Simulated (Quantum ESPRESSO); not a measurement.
# Carriers in MgO, part 2 of 6

Wanted: the gap, valleys, effective masses and constant-relaxation-time transport of MgO.

Quantum ESPRESSO 7.5; DFT PBEsol, scalar-relativistic, plane waves, PseudoDojo norm-conserving pseudopotentials.

So far, gap on the ground-state mesh (eV): step 2 (a first look on a coarse mesh) 3.35.

### Step 3. Relaxation

Gaps and masses hang on the geometry, which is therefore relaxed at this level first.

The input, relax.in:

```
&CONTROL
  calculation   = 'vc-relax'
  prefix        = 'x'
  outdir        = './tmp'
  pseudo_dir    = './pseudo'
  tprnfor       = .true.
  tstress       = .true.
  forc_conv_thr = 2.0d-05
  etot_conv_thr = 1.0d-07
  nstep         = 40
/
&SYSTEM
  ibrav       = 0
  nat         = 4
  ntyp        = 2
  ecutwfc     = 84.0
  occupations = 'fixed'
  nbnd        = 18
/
&ELECTRONS
  conv_thr         = 1.0d-11
  mixing_beta      = 0.7
  electron_maxstep = 100
/
&IONS
/
&CELL
  press_conv_thr = 0.1
/
ATOMIC_SPECIES
 Mg     24.3050  Mg.upf
 O      15.9990  O.upf
CELL_PARAMETERS angstrom
     3.486378037    0.000000000    0.000000000
    -1.743189018    3.019291947    0.000000000
     0.000000000    0.000000000    4.178041000
ATOMIC_POSITIONS crystal
 Mg     0.666666667   0.333333333   0.750000000
 Mg     0.333333333   0.666666667   0.250000000
 O      0.666666667   0.333333333   0.250000000
 O      0.333333333   0.666666667   0.750000000
K_POINTS automatic
 9 9 6 0 0 0
```

Command:

```sh
$ OMP_NUM_THREADS=1 mpirun -n 4 pw.x -nk 4 -in relax.in > relax.out
```

The log of the run:

```text
[banner, memory and clock lines left out]
Program PWSCF v.7.5

     Message from routine setup:
     using ibrav=0 with symmetry is DISCOURAGED, use correct ibrav instead

     G-vector sticks info

     bravais-lattice index     =            0
     lattice parameter (alat)  =       6.5883  a.u.
     unit-cell volume          =     296.7897 (a.u.)^3
     number of atoms/cell      =            4
     number of atomic types    =            2
     number of electrons       =        32.00
     number of Kohn-Sham states=           18
     kinetic-energy cutoff     =      84.0000  Ry
     charge density cutoff     =     336.0000  Ry
     scf convergence threshold =      1.0E-11
     mixing beta               =       0.7000
     number of iterations used =            8  plain     mixing
     energy convergence thresh.=      1.0E-07
     force convergence thresh. =      2.0E-05
     press convergence thresh. =      1.0E-01
     Exchange-correlation= PBESOL
                           (   1   4  10   8   0   0   0)
     nstep                     =           40

     celldm(1)=   6.588300  celldm(2)=   0.000000  celldm(3)=   0.000000
     celldm(4)=   0.000000  celldm(5)=   0.000000  celldm(6)=   0.000000

     crystal axes: (cart. coord. in units of alat)
               a(1) = (   1.000000   0.000000   0.000000 )
               a(2) = (  -0.500000   0.866025   0.000000 )
               a(3) = (   0.000000   0.000000   1.198390 )

     reciprocal axes: (cart. coord. in units 2 pi/alat)
               b(1) = (  1.000000  0.577350 -0.000000 )
               b(2) = (  0.000000  1.154701  0.000000 )
               b(3) = (  0.000000 -0.000000  0.834453 )

     PseudoPot. # 1 for Mg read from file:
     ./pseudo/Mg.upf
     Pseudo is Norm-conserving, Zval = 10.0
     Using radial grid of 1510 points,  4 beta functions with:
                l(1) =   0
                l(2) =   0
                l(3) =   1
                l(4) =   1

     PseudoPot. # 2 for O  read from file:
     ./pseudo/O.upf
     Pseudo is Norm-conserving + core correction, Zval =  6.0
     Using radial grid of  936 points,  5 beta functions with:
                l(1) =   0
                l(2) =   0
                l(3) =   1
                l(4) =   1
                l(5) =   2

     atomic species   valence    mass     pseudopotential
     Mg               10.00    24.30500     Mg( 1.00)
     O                 6.00    15.99900     O ( 1.00)

     24 Sym. Ops., with inversion, found (12 have fractional translation)

   Cartesian axes

     site n.     atom                  positions (alat units)
         1        Mg     tau(   1) = (   0.5000000   0.2886751   0.8987926  )
         2        Mg     tau(   2) = (  -0.0000000   0.5773503   0.2995975  )
         3        O      tau(   3) = (   0.5000000   0.2886751   0.2995975  )
         4        O      tau(   4) = (  -0.0000000   0.5773503   0.8987926  )

     number of k points=    48
                       cart. coord. in units 2pi/alat
        k(    1) = (   0.0000000   0.0000000   0.0000000), wk =   0.0041152
        k(    2) = (   0.0000000   0.0000000   0.1390755), wk =   0.0082305
        k(    3) = (   0.0000000   0.0000000   0.2781509), wk =   0.0082305
        k(    4) = (   0.0000000   0.0000000  -0.4172264), wk =   0.0041152
        k(    5) = (   0.0000000   0.1283001   0.0000000), wk =   0.0246914
        k(    6) = (   0.0000000   0.1283001   0.1390755), wk =   0.0493827
        k(    7) = (   0.0000000   0.1283001   0.2781509), wk =   0.0493827
        k(    8) = (   0.0000000   0.1283001  -0.4172264), wk =   0.0246914
        k(    9) = (   0.0000000   0.2566001   0.0000000), wk =   0.0246914
        k(   10) = (   0.0000000   0.2566001   0.1390755), wk =   0.0493827
        k(   11) = (   0.0000000   0.2566001   0.2781509), wk =   0.0493827
        k(   12) = (   0.0000000   0.2566001  -0.4172264), wk =   0.0246914
        k(   13) = (   0.0000000   0.3849002   0.0000000), wk =   0.0246914
        k(   14) = (   0.0000000   0.3849002   0.1390755), wk =   0.0493827
        k(   15) = (   0.0000000   0.3849002   0.2781509), wk =   0.0493827
        k(   16) = (   0.0000000   0.3849002  -0.4172264), wk =   0.0246914
[...]
Dense  grid:    30725 G-vectors     FFT dimensions: (  40,  40,  48)

     Initial potential from superposition of free atoms

     starting charge      31.9984, renormalised to      32.0000
     Starting wfcs are   18 randomized atomic wfcs

     per-process dynamical memory:    36.7 Mb

     Self-consistent Calculation

     iteration #  1     ecut=    84.00 Ry     beta= 0.70
     Davidson diagonalization with overlap
     ethr =  1.00E-02,  avg # of iterations =  4.1

     total energy              =    -303.20374911 Ry
     estimated scf accuracy    <       0.95346774 Ry

     iteration #  2     ecut=    84.00 Ry     beta= 0.70
     Davidson diagonalization with overlap
     ethr =  2.98E-03,  avg # of iterations =  2.5

     total energy              =    -303.45654769 Ry
     estimated scf accuracy    <       0.95172860 Ry

     iteration #  3     ecut=    84.00 Ry     beta= 0.70
     Davidson diagonalization with overlap
     ethr =  2.97E-03,  avg # of iterations =  2.1

     total energy              =    -303.62757392 Ry
     estimated scf accuracy    <       0.00483635 Ry

     iteration #  4     ecut=    84.00 Ry     beta= 0.70
     Davidson diagonalization with overlap
     ethr =  1.51E-05,  avg # of iterations =  3.5

     total energy              =    -303.62878609 Ry
     estimated scf accuracy    <       0.00457518 Ry

     iteration #  5     ecut=    84.00 Ry     beta= 0.70
     Davidson diagonalization with overlap
     ethr =  1.43E-05,  avg # of iterations =  2.0

     total energy              =    -303.62915425 Ry
     estimated scf accuracy    <       0.00023254 Ry

     iteration #  6     ecut=    84.00 Ry     beta= 0.70
     Davidson diagonalization with overlap
     ethr =  7.27E-07,  avg # of iterations =  2.2

     total energy              =    -303.62923242 Ry
     estimated scf accuracy    <       0.00003080 Ry

     iteration #  7     ecut=    84.00 Ry     beta= 0.70
     Davidson diagonalization with overlap
     ethr =  9.63E-08,  avg # of iterations =  2.0

     total energy              =    -303.62923489 Ry
     estimated scf accuracy    <       0.00000203 Ry

     iteration #  8     ecut=    84.00 Ry     beta= 0.70
     Davidson diagonalization with overlap
     ethr =  6.35E-09,  avg # of iterations =  2.0

     total energy              =    -303.62923527 Ry
     estimated scf accuracy    <          8.7E-09 Ry

[...]
b(2) = (  0.000000  1.152698 -0.000000 )
               b(3) = (  0.000000  0.000000  0.831239 )

     PseudoPot. # 1 for Mg read from file:
     ./pseudo/Mg.upf
     Pseudo is Norm-conserving, Zval = 10.0
     Using radial grid of 1510 points,  4 beta functions with:
                l(1) =   0
                l(2) =   0
                l(3) =   1
                l(4) =   1

     PseudoPot. # 2 for O  read from file:
     ./pseudo/O.upf
     Pseudo is Norm-conserving + core correction, Zval =  6.0
     Using radial grid of  936 points,  5 beta functions with:
                l(1) =   0
                l(2) =   0
                l(3) =   1
                l(4) =   1
                l(5) =   2

     atomic species   valence    mass     pseudopotential
     Mg               10.00    24.30500     Mg( 1.00)
     O                 6.00    15.99900     O ( 1.00)

     24 Sym. Ops., with inversion, found (12 have fractional translation)

   Cartesian axes

     site n.     atom                  positions (alat units)
         1        Mg     tau(   1) = (   0.5008688   0.2891767   0.9022672  )
         2        Mg     tau(   2) = (  -0.0000000   0.5783535   0.3007557  )
         3        O      tau(   3) = (   0.5008688   0.2891767   0.3007557  )
         4        O      tau(   4) = (  -0.0000000   0.5783535   0.9022672  )

     number of k points=    48
                       cart. coord. in units 2pi/alat
[...]
k(   41) = (   0.2218367   0.5123100  -0.0000000), wk =   0.0493827
        k(   42) = (   0.2218367   0.5123100   0.1385399), wk =   0.0987654
        k(   43) = (   0.2218367   0.5123100   0.2770798), wk =   0.0987654
        k(   44) = (   0.2218367   0.5123100  -0.4156197), wk =   0.0493827
        k(   45) = (   0.3327551   0.5763488  -0.0000000), wk =   0.0082305
        k(   46) = (   0.3327551   0.5763488   0.1385399), wk =   0.0164609
        k(   47) = (   0.3327551   0.5763488   0.2770798), wk =   0.0164609
        k(   48) = (   0.3327551   0.5763488  -0.4156197), wk =   0.0082305

     Dense  grid:    31061 G-vectors     FFT dimensions: (  40,  40,  48)

     Initial potential from superposition of free atoms

     starting charge      31.9984, renormalised to      32.0000
     Starting wfcs are   18 randomized atomic wfcs

     per-process dynamical memory:    36.4 Mb

     Self-consistent Calculation

[...]
total energy              =    -303.62927091 Ry
[...]
iteration #  6     ecut=    84.00 Ry     beta= 0.70
     Davidson diagonalization with overlap
     ethr =  4.63E-07,  avg # of iterations =  2.1

     total energy              =    -303.62932270 Ry
     estimated scf accuracy    <       0.00002544 Ry

     iteration #  7     ecut=    84.00 Ry     beta= 0.70
     Davidson diagonalization with overlap
     ethr =  7.95E-08,  avg # of iterations =  2.0

     total energy              =    -303.62932456 Ry
     estimated scf accuracy    <       0.00000178 Ry

     iteration #  8     ecut=    84.00 Ry     beta= 0.70
     Davidson diagonalization with overlap
     ethr =  5.55E-09,  avg # of iterations =  2.0

     total energy              =    -303.62932495 Ry
     estimated scf accuracy    <          8.9E-10 Ry

     iteration #  9     ecut=    84.00 Ry     beta= 0.70
     Davidson diagonalization with overlap
     ethr =  2.79E-12,  avg # of iterations =  4.0

     total energy              =    -303.62932495 Ry
     estimated scf accuracy    <          5.4E-10 Ry

     iteration # 10     ecut=    84.00 Ry     beta= 0.70
     Davidson diagonalization with overlap
     ethr =  1.69E-12,  avg # of iterations =  1.0

     total energy              =    -303.62932495 Ry
     estimated scf accuracy    <          6.3E-10 Ry

     iteration # 11     ecut=    84.00 Ry     beta= 0.70
     Davidson diagonalization with overlap
     ethr =  1.69E-12,  avg # of iterations =  2.0

     total energy              =    -303.62932495 Ry
     estimated scf accuracy    <          5.6E-12 Ry

     iteration # 12     ecut=    84.00 Ry     beta= 0.70
     Davidson diagonalization with overlap
     ethr =  1.00E-13,  avg # of iterations =  2.0

     total energy              =    -303.62932495 Ry
     estimated scf accuracy    <          5.2E-13 Ry

     iteration # 13     ecut=    84.00 Ry     beta= 0.70
     Davidson diagonalization with overlap
     ethr =  1.00E-13,  avg # of iterations =  1.0

     End of self-consistent calculation

[...]
k =-0.0000-0.0000-0.4156 (  3912 PWs)   bands (ev):

[...]
k = 0.1109 0.5763-0.0000 (  3902 PWs)   bands (ev):

[...]
k = 0.1109 0.5763 0.1385 (  3898 PWs)   bands (ev):

[...]
k = 0.1109 0.5763 0.2771 (  3873 PWs)   bands (ev):

[...]
k = 0.1109 0.5763-0.4156 (  3862 PWs)   bands (ev):

[...]
k = 0.2218 0.3842-0.0000 (  3902 PWs)   bands (ev):

[...]
k = 0.2218 0.3842 0.1385 (  3881 PWs)   bands (ev):

[...]
k = 0.2218 0.3842 0.2771 (  3882 PWs)   bands (ev):

[...]
k = 0.2218 0.3842-0.4156 (  3890 PWs)   bands (ev):

[...]
k = 0.2218 0.5123-0.0000 (  3899 PWs)   bands (ev):

[...]
12.9703  15.7493

          k = 0.2218 0.5123 0.1385 (  3879 PWs)   bands (ev):

[...]
13.0481  14.7236

          k = 0.2218 0.5123 0.2771 (  3881 PWs)   bands (ev):

[...]
13.2754  14.1622

          k = 0.2218 0.5123-0.4156 (  3878 PWs)   bands (ev):

[...]
13.6524  13.6524

          k = 0.3328 0.5763-0.0000 (  3900 PWs)   bands (ev):

   -65.9811 -65.9811 -32.9977 -32.9824 -32.9824 -32.9613 -32.9613 -32.9560
    -9.8515  -9.8515   2.3098   3.7561   3.7561   4.1335   4.1335   5.0512
    13.0959  14.8241

          k = 0.3328 0.5763 0.1385 (  3891 PWs)   bands (ev):

   -65.9811 -65.9811 -32.9949 -32.9928 -32.9928 -32.9588 -32.9514 -32.9514
    -9.8315  -9.8315   2.4479   3.1286   3.1286   4.7664   4.7664   4.7963
    13.2030  14.7207

          k = 0.3328 0.5763 0.2771 (  3885 PWs)   bands (ev):

   -65.9811 -65.9811 -33.0053 -33.0053 -32.9872 -32.9664 -32.9399 -32.9399
    -9.7910  -9.7910   2.5555   2.5555   2.8481   4.1766   5.3507   5.3507
    13.5054  14.3979

          k = 0.3328 0.5763-0.4156 (  3864 PWs)   bands (ev):

   -65.9811 -65.9811 -33.0101 -33.0101 -32.9768 -32.9768 -32.9356 -32.9356
    -9.7705  -9.7705   2.3432   2.3432   3.4605   3.4605   5.5689   5.5689
    13.9419  13.9419

     highest occupied, lowest unoccupied level (ev):     5.9421    9.2474

!    total energy              =    -303.62932495 Ry
     estimated scf accuracy    <          7.2E-14 Ry

     The total energy is the sum of the following terms:
     one-electron contribution =    -181.80860235 Ry
     hartree contribution      =      96.92021722 Ry
     xc contribution           =     -48.10867078 Ry
     ewald contribution        =    -170.63226905 Ry

     convergence has been achieved in  13 iterations

     Forces acting on atoms (cartesian axes, Ry/au):

     atom    1 type  1   force =     0.00000000    0.00000000    0.00000000
     atom    2 type  1   force =    -0.00000000    0.00000000   -0.00000000
     atom    3 type  2   force =     0.00000000    0.00000000   -0.00000000
     atom    4 type  2   force =    -0.00000000   -0.00000000   -0.00000000

     Total force =     0.000000     Total SCF correction =     0.000000

     Computing stress (Cartesian axis) and pressure

          total   stress  (Ry/bohr**3)                   (kbar)     P=        0.11
   0.00000056  -0.00000000   0.00000000            0.08       -0.00        0.00
  -0.00000000   0.00000056   0.00000000           -0.00        0.08        0.00
  -0.00000000  -0.00000000   0.00000107           -0.00       -0.00        0.16

     XML data file, charge density, pseudopotentials, collected wavefunctions
```

Run time: 71 s. Hardware: 4 MPI ranks of Arm Neoverse V1, shared host; peak memory 0.08 GiB.

Step by step:

```
step  energy less that of the first step (eV)  largest force (eV/Å)  volume (Å³)
   1                                   0.0000                0.0000        43.98
   2                                  -0.0010                0.0000        44.20
   3                                  -0.0011                0.0000        44.31
   4                                  -0.0011                0.0000        44.31
   5                                  -0.0011                0.0000        44.30
   6                                  -0.0011                0.0000        44.30
   7                                  -0.0012                0.0000        44.30
```

```
conventional cell, symmetrised  before  after  change
                         a (Å)   3.486  3.492  +0.2 %
                         b (Å)   3.486  3.492  +0.2 %
                         c (Å)   4.178  4.194  +0.4 %
              volume (Å³/atom)   10.99  11.08  +0.7 %
```

The relaxed structure:

```cif
data_structure
_symmetry_space_group_name_H-M 'P 1'
_symmetry_Int_Tables_number 1
_cell_length_a 3.4924
_cell_length_b 3.4924
_cell_length_c 4.1942
_cell_angle_alpha 90.000
_cell_angle_beta 90.000
_cell_angle_gamma 120.000
_cell_volume 44.30
loop_
_atom_site_label
_atom_site_type_symbol
_atom_site_fract_x
_atom_site_fract_y
_atom_site_fract_z
_atom_site_occupancy
Mg1 Mg 0.66667 0.33333 0.75000 1
Mg2 Mg 0.33333 0.66667 0.25000 1
O3 O 0.66667 0.33333 0.25000 1
O4 O 0.33333 0.66667 0.75000 1
```

This step gave:

- free energy: -4131.0874 eV
- energy per atom: -1032.7719 eV
- volume per atom: 11.08 Å³
- pressure: 0.01067 GPa
- gap on the ground-state mesh: 3.305 eV

The cell grew by 0.7 % in volume.

[end of part 2 of 6]

[Launcher and loader lines and one remark on files are left out of these logs.]

[Logs are printed without paths, hosts, clocks, repeated set-up lines and the standing remarks that a program may print on its own settings, such as how far it seeks lower states.]

[Hosts, paths, dates, database ids (printed as entryN), source tags and the programs' standing remarks are cut or masked in the printed files.]
